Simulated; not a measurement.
# From response functions to U, by hand: EuAl2Ge2

What arithmetic lies between the response of the shell of EuAl2Ge2 and its U?

Calculated with an electronic-structure code; PBE, U by linear response; plane waves, U on orthogonalised atomic orbitals unless named otherwise, collinear spin, no spin–orbit coupling.

**1. The structure**

The structure is trigonal, space group P-3m1 (No. 164). Conventional cell: a = 4.214 Å, b = 4.214 Å, c = 7.320 Å, α = 90.00°, β = 90.00°, γ = 120.00°. Eu has 6 Ge at 3.13 Å nearest. Al has 4 Ge at 2.53 to 2.71 Å nearest. Ge has 4 Al at 2.53 to 2.71 Å and 3 Eu at 3.13 Å nearest. Farther neighbours are not listed.

**2. The response run**

The input, input.yaml:

```yaml
crystal:
  lattice:
    - [4.214, 0.0, 0.0]
    - [-2.107, 3.649431052, 0.0]
    - [0.0, 0.0, 7.32]
  atoms:
    - { symbol: Eu, position: [0.0, 0.0, 0.0], spin: 7.6 }
    - { symbol: Al, position: [0.333333333, 0.666666667, 0.6383] }
    - { symbol: Al, position: [0.666666667, 0.333333333, 0.3617] }
    - { symbol: Ge, position: [0.333333333, 0.666666667, 0.2684] }
    - { symbol: Ge, position: [0.666666667, 0.333333333, 0.7316] }
magnetization:
  spin_polarized: true
kpoints:
  mp_grid: { grid: [8, 8, 4] }
hamiltonian:
  xc: pbe
  hubbard:
    sites: [{ species: Eu, l: f, u_eff: linear-response }]
    projectors: ortho-atomic
    lr: { qmesh: [2, 2, 1] }
scf:
  occupations: { method: fermi_dirac, width: 0.1 }
output:
  eigenvalues: true
```

Run with:

```
$ dft run input.yaml --threads 4 --pin off --max-ram 8192MiB --backend cpu --events-out ev --progress --plain --runs-dir out
```

Numbers of over 12 decimals in the logs are rounded to 6 here.

Log:

```text
Engine: dft, aarch64-unknown-linux-gnu
Pseudopotentials: kind: paw
Pseudopotential: Eu, paw, valence charge 17, recommended cutoff 420 eV (normal), Eu.paw
Pseudopotential: Al, paw, valence charge 3, recommended cutoff 420 eV (normal), Al.paw
Pseudopotential: Ge, paw, valence charge 14, recommended cutoff 420 eV (normal), Ge.paw
Functional definition: PBE
  parameter kappa = 0.804
[...]
k-point 0 ↑: bands = [... 22 lower, 6.7648, 6.8419, 7.6050, 7.6050, 9.0361, 9.3818, 9.3818, 9.9594, ... 6 higher]
  k-point 1 ↑: bands = [... 22 lower, 6.7674, 6.8418, 7.7882, 7.7882, 8.0059, 8.9411, 8.9411, 9.2375, ... 6 higher]
  k-point 2 ↑: bands = [... 22 lower, 6.7699, 6.8418, 6.9135, 8.2284, 8.2284, 8.3228, 8.3228, 9.2190, ... 6 higher]
  k-point 34 ↓: bands = [... 22 lower, 10.3765, 10.6504, 12.1657, 13.1058, 13.3522, 14.2196, 14.6941, 14.7523, ... 6 higher]
Occupation matrices written to <dir>
[key lines of the parts left out:]
SCF converged after 17 iterations
Magnetization: 7.0287 μB (29.0143 up, 21.9857 down)
Free energy (F): -18433.197687 eV
Fermi energy:    8.985397 eV
```

Wall time 75 s (4 threads of Arm Neoverse V2, shared host); peak memory 1.4 GiB; 4.8 min of CPU time.

The cell holds one Eu shell, so at each wavevector the bare response χ₀ and the screened one χ are single numbers (electrons per eV of shift):

| q (fractions) | weight | χ₀ | χ |
| --- | --- | --- | --- |
| 0 0 0 | 0.25 | -0.5041 | -0.1154 |
| 0 -0.5 0 | 0.75 | -1.235 | -0.1267 |

**3. U from the wavevectors**

In the supercell that the mesh stands for, the matrices χ₀ and χ are diagonal in q. The on-site element of χ₀⁻¹ − χ⁻¹ is then the weighted mean of 1/χ₀(q) − 1/χ(q):

| q | 1/χ₀ | 1/χ | difference (eV) | × weight |
| --- | --- | --- | --- | --- |
| 0 0 0 | -1.984 | -8.666 | 6.682 | 1.670 |
| 0 -0.5 0 | -0.810 | -7.893 | 7.083 | 5.312 |

The sum is U = 6.98 eV.

**4. What came out**

```
U by hand                          : 6.98 eV
the program's plain matrix element : 6.98 eV
the U that it reports              : 7.07 eV
```

In words: The hand sum gives 6.98 eV against the program's plain element of 6.98 eV; it reports 7.07 eV, after a correction for the finite mesh. The point q = 0 alone, where all images are shifted together, would give 6.68 eV. Inverting the averaged responses instead, 1/⟨χ₀⟩ − 1/⟨χ⟩ = 7.12 eV, leaves out how a shift on one site moves its neighbours. U belongs to the state on which the response was measured and to the projectors (ortho-atomic); the state printed in the log is the closing SCF at the computed U.

[Logs and program files are shortened in this print: banners, set-up blocks, solver, clock and traceback lines can be left out without a mark of their own.]

[Logs are printed without paths, hosts, clocks, repeated set-up lines and the standing remarks that a program may print on its own settings, such as how far it seeks lower states.]

[Hosts, paths, dates, database ids (printed as entryN), source tags and the programs' standing remarks are cut or masked in the printed files.]

[Where a cell is said to come from a database of computed structures, the database is the Materials Project.]
